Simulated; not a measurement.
# BP (F-43m): Bi_B, q = +1, part 2 of 2

Aim: the structure, spin and electronic states of Bi_B in BP (F-43m) with charge +1. The model is a cell of 54 host atoms with 1 B taken out and 1 Bi put in.

Plane-wave PAW DFT, r2SCAN; relaxation and single points of a defect supercell at fixed charge in a uniform background.

So far: The starting structure; Relaxing the atoms, r2SCAN.

### 3. Levels and charges at this geometry

Level of this step: plane-wave PAW DFT, r2SCAN; single point of a charged defect supercell on the structure relaxed with r2SCAN; PAW set soft_1.

This run also reports how far each state near the gap is spread, and the spin density at the nuclei.

File qp1_M1.point/input.yaml:

```yaml
crystal:
  checkpoint: "../qp1_M1.relax.run"
  host: checkpoint
total_charge: 1
basis:
  ecutwfc: 500
  xc_grid: 2
hamiltonian:
  xc: r2scan
  pseudopotentials: { kind: paw, paw: { folder: soft_1 } }
kpoints:
  mp_grid: { grid: [2, 2, 2], shift: [0.5, 0.5, 0.5] }
magnetization:
  spin_polarized: true
  initial_magnetization: 1
  spin_locking: { lock_magnetization: hard }
scf:
  occupations: { method: fixed }
  max_iter: 60
output:
  forces: true
  eigenvalues: true
  charged_corrections:
    epsilon: 9.31
    static_epsilon: 9.42
    defect_position: [0.666667, 0.333333, 0.666667]
  eigenstates: { localisation: true }
  populations: true
  efg: {}
  band_densities: [{ bands: [v1, v1] }, { bands: [c1, c1] }]
  write_density: true
  write_potential: true
  volumetric_format: npy
checkpoint:
  read: "../qp1_M1.relax.run"
  write: "../qp1_M1.point.run"
  compress: false
  write_wavefunctions: false
  write_every: 100000
```

On the command line:

```bash
$ dft run input.yaml --threads 4 --pin off --max-ram 7536MiB --backend cpu --events-out ev --progress --plain --runs-dir out
```

Numbers of over 12 decimals in the logs are rounded to 6 here.

What it wrote:

```text
[...]
crystal.checkpoint: the structure is that of <dir>, a `relax` run, at its step 7: its result, under r2scan at a charge of 1 e; 54 atoms read, 0 with a starting moment; crystal.structure_sha256 for this input is
Bi: output.efg is read without spin–orbit coupling, which moves field gradients at and beside such atoms by some per cent and up to a factor of two; PAW files take it under magnetization.noncollinear and magnetization.spin_orbit
[...]
Crystal: 54 atoms, lattice volume = 630.129 Å³
Basis set: ecut = 500 eV, 16049 PW (Γ), exchange–correlation on 144×144×144 points (8 copies of the dense FFT grid, shifted against one another)
Bands: 168, of which v1, the nominal top of the filled ones, is band 114 counted from 1 (113 counted from 0)
Symmetry: 1 space group operations
[...]
k-points: 4 of 8 (time reversal used)
[...]
Stability of the state it starts from, as read at its close in the collinear treatment: not read, because the mixer in use, unlike msr1, does not test its closes by its own steps (another_mixer); its run was given moments
Starting moments: Σ|m| = 1 μB on 54 of 54 sites; this step starts from the density that it was given
[...]
SCF iter   1: F=—  HF=-37009.836028 eV  |F-HF|=—  |Δ(HF+E_count)|=         —  Δρ=3.99e-7 (↑3.97e-7 ↓3.99e-7)  dr2=3.68e-9  dr2_τ=2.13e-11  dr2_m=3.84e-12  M=1.000 μB ∫|m|=1.125 μB  β_m=1.20  ethr=5.15e-12  ⟨swp⟩=3.0  Hψ=3186  notcnv=0
[...]
SCF iter   2: F=-37009.836028 eV  HF=-37009.836028 eV  |F-HF|=7.28e-10  |Δ(HF+E_count)|=  6.11e-10  Δρ=3.02e-7 (↑3.00e-7 ↓3.02e-7)  dr2=2.07e-9  dr2_τ=1.21e-11  dr2_m=6.73e-13  M=1.000 μB ∫|m|=1.125 μB  ethr=1.62e-12  ⟨swp⟩=7.4  Hψ=5795  notcnv=0
SCF 1 converged in 2 iterations: F = -37009.836028 eV  dr2 = 2.07e-9
[...]
this state was not tested for a lower state beside it, because the mixer in use, unlike msr1, does not test its closes by its own steps (another_mixer; see scf.mixing.algorithm and scf.lower_state_search)
SCF converged after 2 iterations
Magnetization: 1.0000 μB (114.0000 up, 113.0000 down)
Absolute magnetization: 1.1259 μB (∫|ρ↑−ρ↓|, with the PAW one-centre terms)
[...]
Per-site moments (μB) at R_I (Å): [(0.00287683, 0.808252), (0.00424473, 0.791535), (0.00278775, 0.808036), [... 51 left out ...]
Free energy (F): -37009.836028 eV
[...]
Internal energy: -37009.836028 eV  (E = F + TS)
E sigma→0 (E₀):  -37009.836028 eV
Fermi energy:    10.836845 (↑ 10.836845, ↓ 9.681099) eV
[...]
--- Forces (eV/Å), atoms counted from 1 ---
  atom   1  B     -0.00015184     0.00339581    -0.00096308
  atom   2  P     -0.00022433     0.00022806     0.00069058
  [... 19 atoms left out ...]
  atom  22  P     -0.01509289    -0.01478074    -0.01234180
  [... 1 atom left out ...]
  atom  24  P      0.00690116     0.00794601    -0.00334997
  atom  25  B      0.00083883     0.00654726     0.00074225
  [... 2 atoms left out ...]
  atom  28  P      0.00412772    -0.00584227     0.00362283
  [... 6 atoms left out ...]
  atom  35  B      0.00338797     0.00031540     0.00891178
  [... 1 atom left out ...]
  atom  37  B      0.00141968    -0.00071501    -0.00010090
  [... 2 atoms left out ...]
  atom  40  P      0.00480157    -0.00852477    -0.00629633
  [... 2 atoms left out ...]
  atom  43  B     -0.00202066    -0.00113840     0.00323588
  [... 3 atoms left out ...]
  atom  47  Bi     0.00218962    -0.00000052    -0.00170402
  [... 5 atoms left out ...]
  atom  53  B     -0.00080030     0.00069182    -0.00108591
  [... 1 atom left out ...]
  max |Σ_I F_I| component: 5.01e-3 eV/Å
--- PAW observables at the nuclei: V_zz in 10²¹ V/m², potentials from the cell's mean, atoms counted from 1 ---
  [... 42 lines on atoms farther from the defect left out ...]
  atom  22  P  V_zz =    +5.027515   η = 0.0014   by run symmetry: allowed
            electrostatic potential = -1495.870095 V   contact ρ = 16085.708182 e/Å³   contact ρ_s (e/Å³): all electrons +0.246023, valence +0.220683
  [... 2 lines on atoms farther from the defect left out ...]
  atom  24  P  V_zz =    +4.631512   η = 0.0779   by run symmetry: allowed
[...]
atom  25  B  V_zz =    -0.333086   η = 0.8385   by run symmetry: allowed
[...]
atom  28  P  V_zz =    +4.635586   η = 0.0766   by run symmetry: allowed
[...]
atom  35  B  V_zz =    -0.333113   η = 0.8414   by run symmetry: allowed
[...]
atom  37  B  V_zz =    -0.334188   η = 0.8296   by run symmetry: allowed
[...]
atom  40  P  V_zz =    +4.648668   η = 0.0756   by run symmetry: allowed
[...]
atom  43  B  V_zz =    +0.332864   η = 0.7955   by run symmetry: allowed
[...]
atom  47  Bi V_zz =    +5.216750   η = 0.0447   by run symmetry: allowed
[...]
atom  53  B  V_zz =    +0.333618   η = 0.7906   by run symmetry: allowed
[...]
--- Charged-cell corrections in eV (Makov–Payne, q = +1.000 e, ε = 9.310 of the electrons, 9.420 with the ions) ---
[...]
E_corr1          = +0.260537  (monopole, q²α_M/2εL)
  F Makov-Payne    = n/a  (the rows are of the electrons' constant alone; dft place-levels tells what screens the charge)
[...]
--- Band table (eV; the first three rows and the last of 8) ---
[...]
[... further k-points left out ...]
--- Löwdin populations: 54 sites ---
  site symbol       q [e]    m [muB]
     0      B      3.6332     0.0077
     1      P      4.2585     0.0069
  [... 19 atoms left out ...]
    21      P      4.4154     0.1034
  [... 1 atom left out ...]
    23      P      4.4201     0.1209
    24      B      3.6573     0.0079
  [... 2 atoms left out ...]
    27      P      4.4201     0.1214
  [... 6 atoms left out ...]
    34      B      3.6572     0.0080
  [... 1 atom left out ...]
    36      B      3.6570     0.0078
  [... 2 atoms left out ...]
    39      P      4.4201     0.1240
  [... 2 atoms left out ...]
    42      B      3.6573     0.0148
  [... 3 atoms left out ...]
    46     Bi     14.2660     0.0424
  [... 5 atoms left out ...]
    52      B      3.6574     0.0148
  [... 1 atom left out ...]
  spilling = 0.008738 (of n_electrons = 227.000000)
--- Band densities, each state counted as filled ---
  window                                       electrons  max residual (eV)  cut levels
  bands: [v1, v1]                    1.000000 + 1.000000             1.1e-5           0
  bands: [c1, c1]                    1.000000 + 1.000000             1.7e-4           1
```

Run time: 54 s. Hardware: 4 threads of Arm Neoverse V2, shared host; peak memory 3 GiB.

From eigenstates.tsv, first k-point; energies on the run's zero. The participation number counts the atoms that a state is spread over, of 54; bands count from 0.

| spin | band | energy (eV) | occupation | participation | largest share on | share |
| --- | --- | --- | --- | --- | --- | --- |
| down | 107 | 8.391 | 1.00 | 43.1 | P30 | 0.04 |
| down | 108 | 8.788 | 1.00 | 38.8 | Bi47 | 0.05 |
| down | 109 | 8.790 | 1.00 | 38.7 | P40 | 0.06 |
| down | 110 | 8.862 | 1.00 | 48.4 | Bi47 | 0.05 |
| down | 111 | 9.679 | 1.00 | 43.9 | Bi47 | 0.05 |
| down | 112 | 9.681 | 1.00 | 43.7 | Bi47 | 0.05 |
| down | 113 | 10.907 | 0.00 | 24.3 | P40 | 0.09 |
| down | 114 | 11.507 | 0.00 | 45.1 | Bi47 | 0.05 |
| down | 115 | 11.507 | 0.00 | 45.2 | Bi47 | 0.05 |
| down | 116 | 11.834 | 0.00 | 49.3 | P40 | 0.04 |
| down | 117 | 11.835 | 0.00 | 49.6 | P28 | 0.03 |
| up | 108 | 8.759 | 1.00 | 39.6 | P24 | 0.05 |
| up | 109 | 8.760 | 1.00 | 39.6 | P40 | 0.06 |
| up | 110 | 8.835 | 1.00 | 49.8 | Bi47 | 0.04 |
| up | 111 | 9.657 | 1.00 | 45.3 | Bi47 | 0.05 |
| up | 112 | 9.659 | 1.00 | 45.3 | Bi47 | 0.05 |
| up | 113 | 10.605 | 1.00 | 20.5 | P40 | 0.10 |
| up | 114 | 11.430 | 0.00 | 39.8 | Bi47 | 0.07 |
| up | 115 | 11.431 | 0.00 | 40.0 | Bi47 | 0.07 |
| up | 116 | 11.747 | 0.00 | 40.1 | Bi47 | 0.08 |
| up | 117 | 11.799 | 0.00 | 49.6 | P40 | 0.04 |
| up | 118 | 11.800 | 0.00 | 49.5 | P24 | 0.04 |

Under r2SCAN at the first k-point of a 2×2×2 shifted mesh, the highest filled state is spin up, spread over 20 of 54 atoms, and the lowest empty one, 0.30 eV above it, is spin down, spread over 24 of 54 atoms.

Valence electrons by atom (Löwdin), nearest atoms first, with the excess over far atoms of the same element, which can also hold differences between inequivalent host sites (the log counts sites from 0):

| atom | distance from the centre (Å) | electrons | excess |
| --- | --- | --- | --- |
| Bi47 | 0.01 | 14.266 | - |
| P24 | 2.39 | 4.420 | 0.148 |
| P22 | 2.39 | 4.415 | 0.143 |
| P28 | 2.40 | 4.420 | 0.148 |
| P40 | 2.41 | 4.420 | 0.148 |
| B43 | 3.26 | 3.657 | 0.029 |
| B25 | 3.26 | 3.657 | 0.029 |
| B37 | 3.26 | 3.657 | 0.029 |

The largest moments in the atoms' spheres: P40 0.04, P28 0.04, P24 0.04, P22 0.03, Bi47 0.03, B11 0.01 μB.

Contact couplings A = (2/3) μ0 ge μB gN μN ρs / (2S h), for each element's most abundant magnetic isotope:

| atom | isotope | distance from the centre (Å) | contact spin density (e/Å³) | A (MHz) |
| --- | --- | --- | --- | --- |
| Bi47 | 209Bi | 0.01 | 69.0 | 7471.0 |
| P40 | 31P | 2.41 | 0.367 | 98.5 |
| P28 | 31P | 2.40 | 0.362 | 97.3 |
| P24 | 31P | 2.39 | 0.361 | 97.0 |
| P22 | 31P | 2.39 | 0.246 | 66.0 |
| P16 | 31P | 4.94 | 0.175 | 46.9 |
| P2 | 31P | 4.93 | 0.173 | 46.5 |
| P32 | 31P | 4.93 | 0.168 | 45.1 |
| P48 | 31P | 5.89 | 0.143 | 38.4 |
| B11 | 11B | 3.26 | 0.113 | 24.1 |

Spin density in the ac plane at fractional y = 0.333, through the centre, with atoms of B and Bi within 0.45 Å of it.

Ten even steps from '0' (-1.48 × 1e-2 e/Å³) to '9' (1.49 × 1e-2 e/Å³), each cell a mean:
```
555455544444455544544455445
444455654456789876554555554
444456665555789976555567655
444455665555566554555566655
555445555555544334455555555
555444444555445677876555544
565545554555545885698555544
587545666555554672059545555
478754677545665454237545664
456655567644577545788436874
445555555544457854577447985
445545555445545775455447985
455555555445554566554456875
345554555555554445555555664
345554455555554444555555554
465544555555544555555555554
577655555555555577644555544
467666665555555567754556654
455566665544555555555456665
445555655444555554444455555
444455665455555566544445544
555545677555555578755544444
555545567654554468865544445
555544455543444445565544445
```
Columns run along a (9.6 Å), rows up along c (9.6 Å). Atoms in or near the plane, at fractional coordinates: B at (0.00, 0.00), B at (0.01, 0.33), B at (0.01, 0.67), B at (0.33, 0.00), B at (0.33, 0.33), B at (0.33, 0.67), B at (0.67, 0.00), B at (0.67, 0.33), Bi at (0.67, 0.67).

Electrostatic potential energy in the ac plane at fractional y = 0.333, through the centre, with atoms of B and Bi within 0.45 Å of it. With pseudopotentials it is smooth inside the atoms' cores, unlike the true potential.

Values in eV, 13 rows by 16 columns, each cell a mean:
```
-22  -4   1  -6  -2 -18  -9   3  -7   0 -10 -18   2  -3  -3  -6
  8   9   4 -16 -10   7   9   9   3   1   8   9   9  -2 -19  -3
  9  12  11   6   1   7  12  11   6  -4  -2   7  11  10   3   2
-11   9  11   8 -13 -14   6  11   3 -26 -32 -21   4  11   6 -17
-30  -6   4   2  -8 -29 -12   7   6 -14 -32 -33 -16   7   7 -12
  1   4   0 -19  -8   2   3   3  -5   1  -8 -20 -10   4  -2  -2
  5  11  10   0  -4   7  11   8  -1   0   8   8   8   9   4  -3
  2  10  12   9  -3  -3  10  12   9   2  -3   8  12  12   8  -4
-29  -1   8   7 -12 -31 -10   8   7  -2 -30 -20   6   8   6 -22
-13  -3  -1 -15  -3  -7  -5   3 -12  -8  -5 -12   3  -6 -12  -1
  9  10   7 -10  -9   7  11   9  -3 -13   3  10  10   3 -13  -3
  8  12  12   8   0   4  11  12  10   3   1   9  12  11   6   1
-21   6  10   8 -18 -26  -2   7   6  -4 -29 -14   8  10   5 -25
```
Columns run along a (9.6 Å; values clipped at the 3rd and 97th percentile), rows up along c (9.6 Å). Atoms in or near the plane, at fractional coordinates: B at (0.00, 0.00), B at (0.01, 0.33), B at (0.01, 0.67), B at (0.33, 0.00), B at (0.33, 0.33), B at (0.33, 0.67), B at (0.67, 0.00), B at (0.67, 0.33), Bi at (0.67, 0.67).

Valence density in the ac plane at fractional y = 0.333, through the centre, with atoms of B and Bi within 0.45 Å of it. It is the smooth field of the valence electrons, not physical close to the nuclei.

Ten steps, logarithmic in the rise over the least value, from '_' (0.1 e/Å³) to '@' (7.5 e/Å³), each cell a mean:
```
======================================================
======================================================
--------==========--::::----======----::----==========
::....::--======--::......::--==----::....::--========
--..____..--======--..____..--======--..____..--======
--::______::--====--::____..--++****++--..____::--====
==--::....::--======--......--**%%@@%%##==......--====
======--::--==========--::::--++%%@@@@@@**--::::--====
====++========++++======------==**%%@@@@##++------====
==================================**%%%%##++==--======
==------==========------==============++++==----======
--::::::--========--::::----======--::::::::::--======
--::..__..--======--..__..::--====--::..____..::--====
==--..____::--====--::____..::======--..______..--====
==--::....::--======--::....::--======--::....::--====
======--::----==========--::----========----::::--====
====++============================++==================
======================================================
------============--------==========--------==========
::::..::--========--....::--========--::..::--========
--..____..--======--..____..--======--..____..--======
--::______::==++==--::..__..::--==++==::______::--====
==--::....::--==++==--::::::::--==++==--::....::--====
======--::----==========------============--::----====
```
Columns run along a (9.6 Å), rows up along c (9.6 Å). Atoms in or near the plane, at fractional coordinates: B at (0.00, 0.00), B at (0.01, 0.33), B at (0.01, 0.67), B at (0.33, 0.00), B at (0.33, 0.33), B at (0.33, 0.67), B at (0.67, 0.00), B at (0.67, 0.33), Bi at (0.67, 0.67).

From the caveats of place-levels on the r2SCAN run of this state at a 2×2×2 shifted mesh, each cut to its opening words:

- charge +1 (1 μB): it parts from the run at its places by a charge that spreads by about 2.1 Å along one vector (1.4 Å or more is wide), by its potential at epsilon 9.31, taken [...]
- charge +1 (1 μB): flagged: stability check not made

### 4. Summary of results

```json
{"charge": "+1", "total moment": "1.00 μB, locked in the input", "energy gained in the first finished relaxation of this state as set up": "16.06 eV, from the randomly displaced start", "largest displacement from the ideal sites": "0.44 Å", "neighbours of Bi47": "P 2.39, P 2.39, P 2.39, P 2.40, B 3.25, B 3.26, B 3.26, B 3.26, B 3.26, B 3.27, B 3.27, B 3.27, B 3.27, B 3.27 Å", "move of Bi47 off its site": "0.01 Å", "highest filled state at the first k-point": "spin up, spread over 20 of 54 atoms", "lowest empty state at the first k-point": "0.30 eV above it, spin down, spread over 24 of 54 atoms"}
```

**Reading.** At charge +1 the cell relaxes by 16.06 eV from its start (a figure that depends in part on that start) in its first finished relaxation; after the last one (r2SCAN) atoms stand up to 0.44 Å from the ideal sites; at the first k-point the highest filled state is spread over 20 of 54 atoms and the lowest empty one lies 0.30 eV above it. place-levels (r2SCAN) holds charge +1 at 1 μB, and puts (+1/0) at 0.90 eV above the valence top, with a gap of 1.41 eV. The energy fell by 16.059 eV from the randomly displaced start; against the sites as typed, P40 ends farthest off, by 0.44 Å, once the mean shift is taken out. Against a neutral run at the same places, place-levels reads the difference in charge as wide (2.06 Å where it is widest against the cell, wide from 1.36 Å); the carrier so read can be that of either run. Under r2SCAN the spin or a carrier reads as spread out; as far as it is, those hyperfine couplings shrink as the cell grows and aren't those of a centre alone. Limits: r2SCAN makes the gap too small and tends to spread out bound carriers; spin–orbit coupling, which can matter with heavy atoms, is left out.

[Logs are printed without paths, hosts, clocks, repeated set-up lines and the standing remarks that a program may print on its own settings, such as how far it seeks lower states.]

[Hosts, paths, dates, database ids (printed as entryN), source tags and the programs' standing remarks are cut or masked in the printed files.]

[A defect's name tells the site on which it was built; relaxed atoms can leave that site.]

[For some hosts the program warned that the k-mesh of the response run may be too coarse for force constants and the static dielectric constant; such warnings are not shown here.]
